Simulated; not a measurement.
# V_C (+1) in a 64-atom cell of SiC (F-43m)

Wanted: the geometry of V_C at charge +1 in SiC (F-43m), and the states that it brings. We take a cell of 64 host atoms with 1 C taken out.

Main program and level: unnamed code; plane-wave PAW DFT, r2SCAN; relaxation and single points of a defect supercell at fixed charge in a uniform background.

## Step 1: The structure

The cell holds 63 atoms: 32 Si and 31 C. Its edges and angles: a = 8.713 Å, b = 8.713 Å, c = 8.713 Å, α = 90.0°, β = 90.0°, γ = 90.0°. It derives from SiC (space group F-43m). Nearest the centre at fractional (0.375, 0.375, 0.375): Si11 at 1.89 Å, Si18 at 1.89 Å, Si56 at 1.89 Å, Si33 at 1.89 Å, C30 at 3.08 Å, C22 at 3.08 Å, C14 at 3.08 Å, C13 at 3.08 Å. The cell carries charge +1.

Screening for the image-charge correction: ε∞ = 7.06, ε0 = 10.43, computed on the host (DFPT, PBEsol, on the r2SCAN cell), and a cell off the functional's own equilibrium shifts the ionic part.

The cell's shortest repeat is 8.7 Å.

The run is spin-polarised, with the moment locked to 1 μB.

## Step 2: Relaxing the atoms, r2SCAN

Random displacements of about 0.05 Å break the site symmetry at the start, so that the relaxation can reach a distorted minimum if there is one. Forces are taken at one point at (¼, ¼, ¼). The cell holds 1 electron fewer than the neutral one, with a uniform background that keeps it neutral on the whole. The electron count is odd, so at least one spin is unpaired; this run locks the moment at 1 μB.

File qp1_M1.relax/input.yaml:

```yaml
crystal:
  lattice:
    - [8.71318497, 0.0, 0.0]
    - [0.0, 0.0, -8.71318497]
    - [0.0, 8.71318497, 0.0]
  atoms:
    - { symbol: Si, position: [0.0, 0.0, 0.0] }
    - { symbol: Si, position: [0.0, 0.25, 0.25] }
    - { symbol: Si, position: [0.25, 0.0, 0.25] }
    - { symbol: Si, position: [0.25, 0.25, 0.0] }
    - { symbol: C, position: [0.125, 0.125, 0.375] }
    - { symbol: C, position: [0.125, 0.375, 0.125] }
    - { symbol: C, position: [0.375, 0.125, 0.125] }
    - { symbol: Si, position: [0.0, 0.0, 0.5] }
    - { symbol: Si, position: [0.0, 0.25, 0.75] }
    - { symbol: Si, position: [0.25, 0.0, 0.75] }
    - { symbol: Si, position: [0.25, 0.25, 0.5] }
    - { symbol: C, position: [0.125, 0.125, 0.875] }
    - { symbol: C, position: [0.125, 0.375, 0.625] }
    - { symbol: C, position: [0.375, 0.125, 0.625] }
    - { symbol: C, position: [0.375, 0.375, 0.875] }
    - { symbol: Si, position: [0.0, 0.5, 0.0] }
    - { symbol: Si, position: [0.0, 0.75, 0.25] }
    - { symbol: Si, position: [0.25, 0.5, 0.25] }
    - { symbol: Si, position: [0.25, 0.75, 0.0] }
    - { symbol: C, position: [0.125, 0.625, 0.375] }
    - { symbol: C, position: [0.125, 0.875, 0.125] }
    - { symbol: C, position: [0.375, 0.625, 0.125] }
    - { symbol: C, position: [0.375, 0.875, 0.375] }
    - { symbol: Si, position: [0.0, 0.5, 0.5] }
    - { symbol: Si, position: [0.0, 0.75, 0.75] }
    - { symbol: Si, position: [0.25, 0.5, 0.75] }
    - { symbol: Si, position: [0.25, 0.75, 0.5] }
    - { symbol: C, position: [0.125, 0.625, 0.875] }
    - { symbol: C, position: [0.125, 0.875, 0.625] }
    - { symbol: C, position: [0.375, 0.625, 0.625] }
    - { symbol: C, position: [0.375, 0.875, 0.875] }
    - { symbol: Si, position: [0.5, 0.0, 0.0] }
    - { symbol: Si, position: [0.5, 0.25, 0.25] }
    - { symbol: Si, position: [0.75, 0.0, 0.25] }
    - { symbol: Si, position: [0.75, 0.25, 0.0] }
    - { symbol: C, position: [0.625, 0.125, 0.375] }
    - { symbol: C, position: [0.625, 0.375, 0.125] }
    - { symbol: C, position: [0.875, 0.125, 0.125] }
    - { symbol: C, position: [0.875, 0.375, 0.375] }
    - { symbol: Si, position: [0.5, 0.0, 0.5] }
    - { symbol: Si, position: [0.5, 0.25, 0.75] }
    - { symbol: Si, position: [0.75, 0.0, 0.75] }
    - { symbol: Si, position: [0.75, 0.25, 0.5] }
    - { symbol: C, position: [0.625, 0.125, 0.875] }
    - { symbol: C, position: [0.625, 0.375, 0.625] }
    - { symbol: C, position: [0.875, 0.125, 0.625] }
    - { symbol: C, position: [0.875, 0.375, 0.875] }
    - { symbol: Si, position: [0.5, 0.5, 0.0] }
    - { symbol: Si, position: [0.5, 0.75, 0.25] }
    - { symbol: Si, position: [0.75, 0.5, 0.25] }
    - { symbol: Si, position: [0.75, 0.75, 0.0] }
    - { symbol: C, position: [0.625, 0.625, 0.375] }
    - { symbol: C, position: [0.625, 0.875, 0.125] }
    - { symbol: C, position: [0.875, 0.625, 0.125] }
    - { symbol: C, position: [0.875, 0.875, 0.375] }
    - { symbol: Si, position: [0.5, 0.5, 0.5] }
    - { symbol: Si, position: [0.5, 0.75, 0.75] }
    - { symbol: Si, position: [0.75, 0.5, 0.75] }
    - { symbol: Si, position: [0.75, 0.75, 0.5] }
    - { symbol: C, position: [0.625, 0.625, 0.875] }
    - { symbol: C, position: [0.625, 0.875, 0.625] }
    - { symbol: C, position: [0.875, 0.625, 0.625] }
    - { symbol: C, position: [0.875, 0.875, 0.875] }
  host:
    repeats: [2, 2, 2]
    atoms:
      - { symbol: Si, position: [0.0, 0.0, 0.0] }
      - { symbol: Si, position: [0.0, 0.5, 0.5] }
      # ... 6 more atoms of the perfect host
total_charge: 1
basis:
  ecutwfc: 500
  xc_grid: 2
hamiltonian:
  xc: r2scan
  pseudopotentials: { kind: paw, paw: { folder: soft_1 } }
kpoints:
  mp_grid: { grid: [1, 1, 1], shift: [0.25, 0.25, 0.25] }
magnetization:
  spin_polarized: true
  initial_magnetization: 1
  spin_locking: { lock_magnetization: hard }
scf:
  occupations: { method: fixed }
  max_iter: 80
output:
  forces: true
  charged_corrections:
    epsilon: 7.06
    static_epsilon: 10.43
    defect_position: [0.375, 0.375, 0.375]
relax:
  f_tol: 0.02
  max_steps: 80
  random_displacement: { amplitude: 0.05, seed: 3981 }
checkpoint:
  write: "../qp1_M1.relax.run"
  compress: false
  write_wavefunctions: true
  write_every: 100000
```

Launch:

```sh
$ dft run input.yaml --threads 8 --pin off --max-ram 15073MiB --backend cpu --events-out ev --progress --plain --runs-dir out
```

Numbers of over 12 decimals in the logs are rounded to 6 here.

The log of the run:

```text
[... repeated set-up lines and file paths are left out, and long positions are rounded to six places ...]
Warning: This run holds its total moment fixed (magnetization.spin_locking.lock_magnetization: hard) and mixes its density by anderson or broyden (scf.mixing.algorithm, typed or taken by auto). [...]
Engine: dft, aarch64-unknown-linux-gnu
Pseudopotentials: kind: paw
Pseudopotential: Si, paw, valence charge 4, recommended cutoff 500 eV (meta_gga), soft_1/Si.paw
Pseudopotential: C, paw, valence charge 4, recommended cutoff 500 eV (meta_gga), soft_1/C.paw
Functional definition: r2SCAN
  parameter k0 = 0.174
  parameter k1 = 0.065
  parameter a1 = 4.9479
  exchange = r2scan_x(k0 = k0, k1 = k1, a1 = a1)
  correlation = r2scan_c
Crystal: 63 atoms, lattice volume = 661.501 Å³
Basis set: ecut = 500 eV, 16831 PW (Γ), exchange–correlation on 128×128×128 points (8 copies of the dense FFT grid, shifted against one another)
Bands: 189, of which v1, the nominal top of the filled ones, is band 126 counted from 1 (125 counted from 0)
Symmetry: 1 space group operations
k-points: 1
Non-local potential: Si, projectors of the file, l = 0: 2, l = 1: 2, l = 2: 1
Non-local potential: C, projectors of the file, l = 0: 2, l = 1: 2, l = 2: 1
PAW form: soft (Blöchl's): semilocal exchange-correlation on the pseudo side does not see the compensation charge
PAW frozen core: Si, regenerated for the run's functional (the file was generated under x = pbe(κ = 0.804, μ = 0.219515), c = pbe(β = 0.066725))
PAW frozen core: C, regenerated for the run's functional (the file was generated under x = pbe(κ = 0.804, μ = 0.219515), c = pbe(β = 0.066725))
PAW one-centre angular grid: Si, 302 points (default); XC on 160 Gauss nodes
PAW one-centre angular grid: C, 302 points (default); XC on 219 of its mesh's 2255 points in the sphere
Initial density: superposition of atomic densities (chi_scale 0.1, normalization cell)
Starting moments: Σ|m| = 1 μB on 63 of 63 sites
Initial wavefunctions: pseudopotential atomic-orbital guess
Functional: x = r2scan, c = r2scan; τ floored in thin density (d = 2e-4 eV/Å³)
SCF iter   1: F=—  HF=-28320.831444 eV  |F-HF|=—  |Δ(HF+E_count)|=         —  Δρ=7.32e-2 (↑7.23e-2 ↓7.32e-2)  dr2=1.81e2  dr2_τ=4.44e0  dr2_m=2.17e-2  M=1.000 μB ∫|m|=1.001 μB  β_m=1.20  ethr=3.10e-3  ⟨swp⟩=5.0  Hψ=1312  notcnv=0  defer=122
preconditioner: auto → Resta (q_TF=auto, 2.321 Å⁻¹)  ε∞=3.8  [insulator: Δε(μ)=0.135 eV  Ē_g=13.564 eV  n_scr=146 (ndim 8)  ℏωp=22.9 eV  f_vac=0.000  ε∞_Penn≈3.8]
spin=Collinear: Resta preconditioning applied to the charge; magnetization (m = ρ↑ − ρ↓) channel mixes plain (no charge-response kernel on spin).
SCF iter   2: F=—  HF=-28285.143655 eV  |F-HF|=—  |Δ(HF+E_count)|=    3.57e1  Δρ=4.19e-2 (↑4.19e-2 ↓4.19e-2)  dr2=5.78e1  dr2_τ=2.41e-1  dr2_m=5.83e-3  M=1.000 μB ∫|m|=1.119 μB  β_m=1.20  ethr=3.10e-3  ⟨swp⟩=3.0  Hψ=661  notcnv=0  defer=120  κ⁻¹=1.0e0(r=1)
SCF iter   3: F=—  HF=-28274.111732 eV  |F-HF|=—  |Δ(HF+E_count)|=    1.10e1  Δρ=1.58e-2 (↑1.58e-2 ↓1.58e-2)  dr2=4.61e0  dr2_τ=2.08e-2  dr2_m=6.77e-4  M=1.000 μB ∫|m|=1.242 μB  β_m=1.20  ethr=3.10e-3  ⟨swp⟩=3.0  Hψ=660  notcnv=0  defer=122  κ⁻¹=5.8e-2(r=2)
SCF iter   4: F=—  HF=-28274.550805 eV  |F-HF|=—  |Δ(HF+E_count)|=   4.39e-1  Δρ=1.06e-2 (↑1.05e-2 ↓1.06e-2)  dr2=1.74e0  dr2_τ=8.90e-3  dr2_m=5.26e-5  M=1.000 μB ∫|m|=1.243 μB  β_m=1.20  ethr=1.84e-3  ⟨swp⟩=3.0  Hψ=519  notcnv=0  defer=122  κ⁻¹=3.5e-3(r=3)
SCF iter   5: F=—  HF=-28274.848435 eV  |F-HF|=—  |Δ(HF+E_count)|=   2.98e-1  Δρ=1.23e-3 (↑1.23e-3 ↓1.22e-3)  dr2=4.10e-2  dr2_τ=4.23e-4  dr2_m=1.67e-4  M=1.000 μB ∫|m|=1.222 μB  β_m=1.20  ethr=6.93e-4  ⟨swp⟩=3.0  Hψ=518  notcnv=0  defer=122  κ⁻¹=6.6e-5(r=4)
SCF iter   6: F=—  HF=-28274.849269 eV  |F-HF|=—  |Δ(HF+E_count)|=   8.35e-4  Δρ=6.78e-4 (↑6.72e-4 ↓6.78e-4)  dr2=1.11e-2  dr2_τ=7.41e-5  dr2_m=2.74e-5  M=1.000 μB ∫|m|=1.215 μB  β_m=1.20  ethr=1.63e-5  ⟨swp⟩=3.0  Hψ=525  notcnv=0  defer=123  κ⁻¹=5.1e-5(r=5)
SCF iter   7: F=—  HF=-28274.851728 eV  |F-HF|=—  |Δ(HF+E_count)|=   2.46e-3  Δρ=3.42e-4 (↑3.39e-4 ↓3.42e-4)  dr2=1.92e-3  dr2_τ=1.03e-5  dr2_m=9.11e-6  M=1.000 μB ∫|m|=1.212 μB  β_m=1.20  ethr=4.42e-6  ⟨swp⟩=3.0  Hψ=458  notcnv=0  defer=123  κ⁻¹=4.6e-6(r=6)
SCF iter   8: F=—  HF=-28274.852635 eV  |F-HF|=—  |Δ(HF+E_count)|=   9.07e-4  Δρ=1.63e-4 (↑1.63e-4 ↓1.60e-4)  dr2=4.79e-4  dr2_τ=2.41e-6  dr2_m=5.03e-6  M=1.000 μB ∫|m|=1.213 μB  β_m=1.20  ethr=7.63e-7  ⟨swp⟩=2.0  Hψ=513  notcnv=0  defer=123  κ⁻¹=2.2e-6(r=7)
SCF iter   9: F=—  HF=-28274.852870 eV  |F-HF|=—  |Δ(HF+E_count)|=   2.35e-4  Δρ=3.73e-5 (↑3.73e-5 ↓3.45e-5)  dr2=3.05e-5  dr2_τ=1.55e-7  dr2_m=8.32e-7  M=1.000 μB ∫|m|=1.213 μB  β_m=1.20  ethr=1.91e-7  ⟨swp⟩=2.0  Hψ=507  notcnv=0  defer=123  κ⁻¹=2.4e-7(r=8)
SCF iter  10: F=—  HF=-28274.852879 eV  |F-HF|=—  |Δ(HF+E_count)|=   9.01e-6  Δρ=1.92e-5 (↑1.91e-5 ↓1.92e-5)  dr2=8.39e-6  dr2_τ=3.34e-8  dr2_m=1.32e-7  M=1.000 μB ∫|m|=1.212 μB  β_m=1.20  ethr=3.98e-9  ⟨swp⟩=4.5  Hψ=1078  notcnv=0  κ⁻¹=1.3e-7(r=8)
SCF iter  11: F=—  HF=-28274.852878 eV  |F-HF|=—  |Δ(HF+E_count)|=   8.77e-7  Δρ=9.57e-6 (↑9.57e-6 ↓9.48e-6)  dr2=2.08e-6  dr2_τ=7.58e-9  dr2_m=3.77e-8  M=1.000 μB ∫|m|=1.212 μB  β_m=1.20  ethr=3.34e-9  ⟨swp⟩=4.0  Hψ=1071  notcnv=0  κ⁻¹=3.8e-7(r=8)
SCF iter  12: F=-28274.852878 eV  HF=-28274.852878 eV  |F-HF|=1.35e-7  |Δ(HF+E_count)|=   4.57e-7  Δρ=4.89e-6 (↑4.47e-6 ↓4.89e-6)  dr2=4.89e-7  dr2_τ=2.28e-9  dr2_m=1.41e-8  M=1.000 μB ∫|m|=1.212 μB  ethr=8.29e-10  ⟨swp⟩=3.5  Hψ=839  notcnv=0
SCF 1 converged in 12 iterations: F = -28274.852878 eV  dr2 = 4.89e-7
  greatest PAW one-centre occupation: 0.668 electrons in one spin orbital (limit 2), on the C atom at site 21 (counted from 0), in its partial waves of l = 0
relax step   1: F+E_penalty+E_count = -28274.85287832 eV  Δ(F+E_penalty+E_count) = +0.000e0 eV  max|allowed force component| = 2.126e0 eV/Å  Δτ_max = 0.0000 Å  (12 SCF iters, dr2 threshold 1.00e-5 eV, accepted)
[... the SCF cycles and remarks between the steps are left out from here to the last step ...]
relax step   2: F+E_penalty+E_count = -28276.56251514 eV  Δ(F+E_penalty+E_count) = -1.710e0 eV  max|allowed force component| = 1.034e0 eV/Å  Δτ_max = 0.0969 Å  (8 SCF iters, dr2 threshold 1.00e-4 eV, accepted)
relax step   3: F+E_penalty+E_count = -28277.05653769 eV  Δ(F+E_penalty+E_count) = -4.940e-1 eV  max|allowed force component| = 1.631e-1 eV/Å  Δτ_max = 0.0505 Å  (8 SCF iters, dr2 threshold 6.68e-5 eV, accepted)
[...]
SCF iter   5: F=—  HF=-28277.066570 eV  |F-HF|=—  |Δ(HF+E_count)|=   5.93e-5  Δρ=4.94e-5 (↑4.84e-5 ↓4.94e-5)  dr2=4.15e-5  dr2_τ=1.81e-7  dr2_m=7.85e-7  M=1.000 μB ∫|m|=1.203 μB  β_m=1.20  ethr=1.23e-7  ⟨swp⟩=2.0  Hψ=477  notcnv=0  defer=121  κ⁻¹=1.0e-3(r=4)
SCF iter   6: F=—  HF=-28277.066947 eV  |F-HF|=—  |Δ(HF+E_count)|=   3.77e-4  Δρ=2.70e-5 (↑2.49e-5 ↓2.70e-5)  dr2=1.27e-5  dr2_τ=5.53e-8  dr2_m=1.14e-7  M=1.000 μB ∫|m|=1.203 μB  β_m=1.20  ethr=1.65e-8  ⟨swp⟩=2.0  Hψ=432  notcnv=0  defer=116  κ⁻¹=3.4e-4(r=5)
SCF iter   7: F=—  HF=-28277.066951 eV  |F-HF|=—  |Δ(HF+E_count)|=   4.16e-6  Δρ=6.95e-6 (↑6.95e-6 ↓6.62e-6)  dr2=9.21e-7  dr2_τ=4.82e-9  dr2_m=4.22e-8  M=1.000 μB ∫|m|=1.202 μB  β_m=1.20  ethr=5.07e-9  ⟨swp⟩=2.0  Hψ=504  notcnv=0  defer=116  κ⁻¹=3.9e-5(r=6)
SCF iter   8: F=—  HF=-28277.066952 eV  |F-HF|=—  |Δ(HF+E_count)|=   7.22e-7  Δρ=3.79e-6 (↑3.65e-6 ↓3.79e-6)  dr2=2.86e-7  dr2_τ=1.19e-9  dr2_m=3.25e-9  M=1.000 μB ∫|m|=1.202 μB  β_m=1.20  ethr=3.67e-10  ⟨swp⟩=2.0  Hψ=507  notcnv=0  defer=116  κ⁻¹=7.3e-6(r=7)
SCF iter   9: F=—  HF=-28277.066952 eV  |F-HF|=—  |Δ(HF+E_count)|=   1.34e-7  Δρ=1.79e-6 (↑1.79e-6 ↓1.71e-6)  dr2=5.35e-8  dr2_τ=2.68e-10  dr2_m=1.66e-9  M=1.000 μB ∫|m|=1.203 μB  β_m=1.20  ethr=3.98e-11  ⟨swp⟩=5.0  Hψ=1091  notcnv=0  κ⁻¹=1.7e-6(r=8)
SCF iter  10: F=-28277.066952 eV  HF=-28277.066952 eV  |F-HF|=2.95e-9  |Δ(HF+E_count)|=   4.16e-8  Δρ=6.95e-7 (↑6.95e-7 ↓6.22e-7)  dr2=7.54e-9  dr2_τ=4.55e-11  dr2_m=2.40e-10  M=1.000 μB ∫|m|=1.203 μB  ethr=2.13e-11  ⟨swp⟩=4.0  Hψ=895  notcnv=0
SCF 8 converged in 10 iterations: F = -28277.066952 eV  dr2 = 7.54e-9
relax step   8: F+E_penalty+E_count = -28277.06695216 eV  Δ(F+E_penalty+E_count) = -2.138e-4 eV  max|allowed force component| = 2.965e-3 eV/Å  Δτ_max = 0.0041 Å  (10 SCF iters, accepted)
NSCF: frozen V_eff on 1 k-points
the band table was solved once a step of the walk had ended and its energy, with any forces and stress, was formed, with the checks that follow a solve (2173 applications of the Hamiltonian). They found nothing against the state; [...]
iter 1 solved again at ethr=3.03e-12 eV; its pass at ethr=3.10e-3 eV (dr2=7.61e-9 eV) is discarded
SCF iter   1: F=—  HF=-28277.066952 eV  |F-HF|=—  |Δ(HF+E_count)|=         —  Δρ=6.95e-7 (↑6.95e-7 ↓6.22e-7)  dr2=7.53e-9  dr2_τ=4.54e-11  dr2_m=2.42e-10  M=1.000 μB ∫|m|=1.203 μB  β_m=1.20  ethr=3.03e-12  ⟨swp⟩=1.0  Hψ=1054  notcnv=0
SCF iter   2: F=-28277.066952 eV  HF=-28277.066952 eV  |F-HF|=1.89e-9  |Δ(HF+E_count)|=   2.44e-9  Δρ=4.79e-7 (↑4.79e-7 ↓4.68e-7)  dr2=4.00e-9  dr2_τ=1.73e-11  dr2_m=2.23e-11  M=1.000 μB ∫|m|=1.203 μB  ethr=3.00e-12  ⟨swp⟩=3.0  Hψ=807  notcnv=0
SCF 9 converged in 2 iterations: F = -28277.066952 eV  dr2 = 4.00e-9
NSCF: frozen V_eff on 1 k-points
the band table was solved once a step of the walk had ended and its energy, with any forces and stress, was formed, with the checks that follow a solve (1342 applications of the Hamiltonian). They found nothing against the state; [...]
SCF converged after 2 iterations
Stability not checked: this state was not tested for a lower state beside it, because the mixer in use, unlike msr1, does not test its closes by its own steps (another_mixer; see scf.mixing.algorithm and scf.lower_state_search)
Magnetization: 1.0000 μB (126.0000 up, 125.0000 down)
Absolute magnetization: 1.2074 μB (∫|ρ↑−ρ↓|, with the PAW one-centre terms)
Spin contamination: 0.0097 ħ² per cell (⟨S²⟩ above its minimum at these occupations)
Per-site moments (μB) at R_I (Å): [(0.000239944, 0.777163), (0.000229777, 0.775791), (0.000227832, 0.775812), [... 60 left out ...]
Free energy (F): -28277.066952 eV
Harris-Foulkes:  -28277.066952 eV  (|F-HF|=1.89e-9)
Internal energy: -28277.066952 eV  (E = F + TS)
E sigma→0 (E₀):  -28277.066952 eV
Fermi energy:    10.687461 (↑ 10.687461, ↓ 8.910164) eV
--- Per-component energies (eV) ---
  E_band       = 771.347133
  E_kinetic    = 4165.019832
  E_local      = -3127.463560  (includes V_loc(G=0)·N_el)
  E_nonlocal   = 1382.056944
  E_hartree    = 1078.004319
  E_xc         = -3184.054325
  E_vxc        = -3684.516997  (∫ρ·V_xc dr)
  E_paw        = -19734.446460  (= ΣΔE_a)
  E_vpaw       = -290.833718  (= ΣTr[D̂ρ^β])
  E_aug_tail   = 0.000466  (compensation charges beyond the density's cutoff)
  E_vtau       = 171.075333  (kinetic-family band-sum trace: ∫τ·v_τ [+ j·A + Jᵃ·Aᵃ] dr)
  E_ewald      = -8852.970319
  E_core_change = -3.213850  (= ΣΔE_core)
  E_smearing   = -0.000000  (= −TS)
  E_closure    = 0.000000  (closes the sum)
  E_deformation_potential = 17.893307  (in the stress; not in F)
  Σ components = -28277.066952   (vs F -28277.066952, Δ=0.00e0)
--- Forces (eV/Å), atoms counted from 1 ---
  atom   1  Si     0.00172292     0.00120153    -0.00080789
  atom   2  Si     0.00048517     0.00041381     0.00031935
  [... 2 atoms left out ...]
  atom   5  C      0.00135361     0.00000629    -0.00134811
  atom   6  C      0.00097882     0.00128591    -0.00048630
  [... 4 atoms left out ...]
  atom  11  Si    -0.00010956    -0.00006599     0.00043772
  [... 1 atom left out ...]
  atom  13  C      0.00021734    -0.00284083     0.00104568
  atom  14  C     -0.00064159    -0.00128296    -0.00185753
  [... 3 atoms left out ...]
  atom  18  Si    -0.00088909     0.00006643    -0.00058616
  [... 3 atoms left out ...]
  atom  22  C     -0.00003384    -0.00123654     0.00031700
  [... 7 atoms left out ...]
  atom  30  C     -0.00211566     0.00168139    -0.00188506
  [... 2 atoms left out ...]
  atom  33  Si     0.00014983    -0.00141191     0.00015711
  [... 22 atoms left out ...]
  atom  56  Si    -0.00171535    -0.00057327     0.00287535
  [... 7 atoms left out ...]
  max |Σ_I F_I| component: 3.87e-3 eV/Å
--- Charged-cell corrections in eV (Makov–Payne, q = +1.000 e, ε = 10.430) ---
  F (periodic)     = -28277.066952  (uncorrected; the corrections below are reported, never added to it)
  E_corr1          = +0.224784  (monopole, q²α_M/2εL)
  F Makov-Payne    = -28276.842168  (F + E_corr1; no measured alignment; for a localised charge, not one spread in a band: unchecked)
  no potential alignment in this run, which stands beside a crystal: run the host's input off dft write-host-input, and read the two finished runs by dft place-levels (neither reads a slab, a wire or a sheet, whose cell leaves a vacuum)
--- Band table (eV) ---
  k-point 0 ↑: bands = ["-6.5891", "-5.8083", "-5.8083", "-5.6911", [... 181 left out ...] "17.8621", "17.8622", "17.8992", "17.9305"]
  k-point 0 ↓: bands = ["-6.5735", "-5.7989", "-5.7989", "-5.6637", [... 181 left out ...] "17.9091", "17.9092", "17.9337", "17.9817"]
--- Relaxed structure (8 steps of the walk, 6 accepted, 0 SCFs on fresh bases) ---
  F+E_penalty+E_count = -28277.06695216 eV   max|allowed force component| = 2.965e-3 eV/Å
  atoms:
    - { symbol: Si, position: [-0.000712, -0.000873, -0.000187] }
    - { symbol: Si, position: [-0.002082, 0.248914, 0.249591] }
    [... 2 atoms left out ...]
    - { symbol: C, position: [0.123283, 0.123119, 0.373187] }
    - { symbol: C, position: [0.123282, 0.372500, 0.123798] }
    [... 4 atoms left out ...]
    - { symbol: Si, position: [0.244830, 0.244680, 0.499033] }
    [... 1 atom left out ...]
    - { symbol: C, position: [0.126826, 0.375762, 0.622473] }
    - { symbol: C, position: [0.375917, 0.126657, 0.622461] }
    [... 3 atoms left out ...]
    - { symbol: Si, position: [0.244846, 0.498319, 0.245369] }
    [... 3 atoms left out ...]
    - { symbol: C, position: [0.375918, 0.621766, 0.127362] }
    [... 7 atoms left out ...]
    - { symbol: C, position: [0.374954, 0.626699, 0.627385] }
    [... 2 atoms left out ...]
    - { symbol: Si, position: [0.498518, 0.244700, 0.245372] }
    [... 22 atoms left out ...]
    - { symbol: Si, position: [0.507138, 0.506930, 0.507617] }
    [... 7 atoms left out ...]
```

Run time: 3 min. Hardware: 8 threads of Arm Neoverse N1, shared host; peak memory 2.1 GiB.

The steps of the relaxation:

```
step  energy less that of the first step (eV)  largest force component (eV/Å)
   1                                   0.0000                          2.1263
   2                                  -1.7096                          1.0337
   3                                  -2.2037                          0.1631
   4                                  -2.1805                          0.2997
   5                                  -2.2134                          0.0435
   6                                  -2.2139                          0.0222
   7                                  -2.1771                          0.2721
   8                                  -2.2141                          0.0030
```

Relaxation steps 4, 7 were tried and not accepted.

The atoms that moved most (Å, from the sites as typed, ahead of the random displacement, the mean shift of all atoms taken out):

```
atom      dx      dy      dz  length
Si56   0.066   0.065  -0.065   0.113
Si11  -0.042  -0.009   0.041   0.059
Si18  -0.041  -0.041   0.010   0.059
Si33  -0.009  -0.041   0.041   0.059
 C22   0.011   0.020   0.023   0.032
 C36  -0.023   0.011  -0.019   0.032
 C20   0.019   0.011   0.023   0.032
 C14   0.011  -0.023  -0.019   0.032
```

The largest force component ends at 0.0030 eV/Å, within the tolerance of 0.02 eV/Å. The energy fell by 2.21 eV, counted from the randomly displaced start.

The atoms nearest to the centre after the run:

```
atom  distance (Å)
Si18         1.928
Si33         1.930
Si11         1.935
Si56         1.996
 C22         3.046
 C37         3.047
 C20         3.049
 C36         3.052
 C13         3.054
 C14         3.055
  C6         3.099
  C7         3.099
  C5         3.103
 C52         3.103
 C30         3.106
 C45         3.107
```

(Continued in part 2 of 2.)

[Logs are printed without paths, hosts, clocks, repeated set-up lines and the standing remarks that a program may print on its own settings, such as how far it seeks lower states.]

[Hosts, paths, dates, database ids (printed as entryN), source tags and the programs' standing remarks are cut or masked in the printed files.]

[A defect's name tells the site on which it was built; relaxed atoms can leave that site.]

[For some hosts the program warned that the k-mesh of the response run may be too coarse for force constants and the static dielectric constant; such warnings are not shown here.]
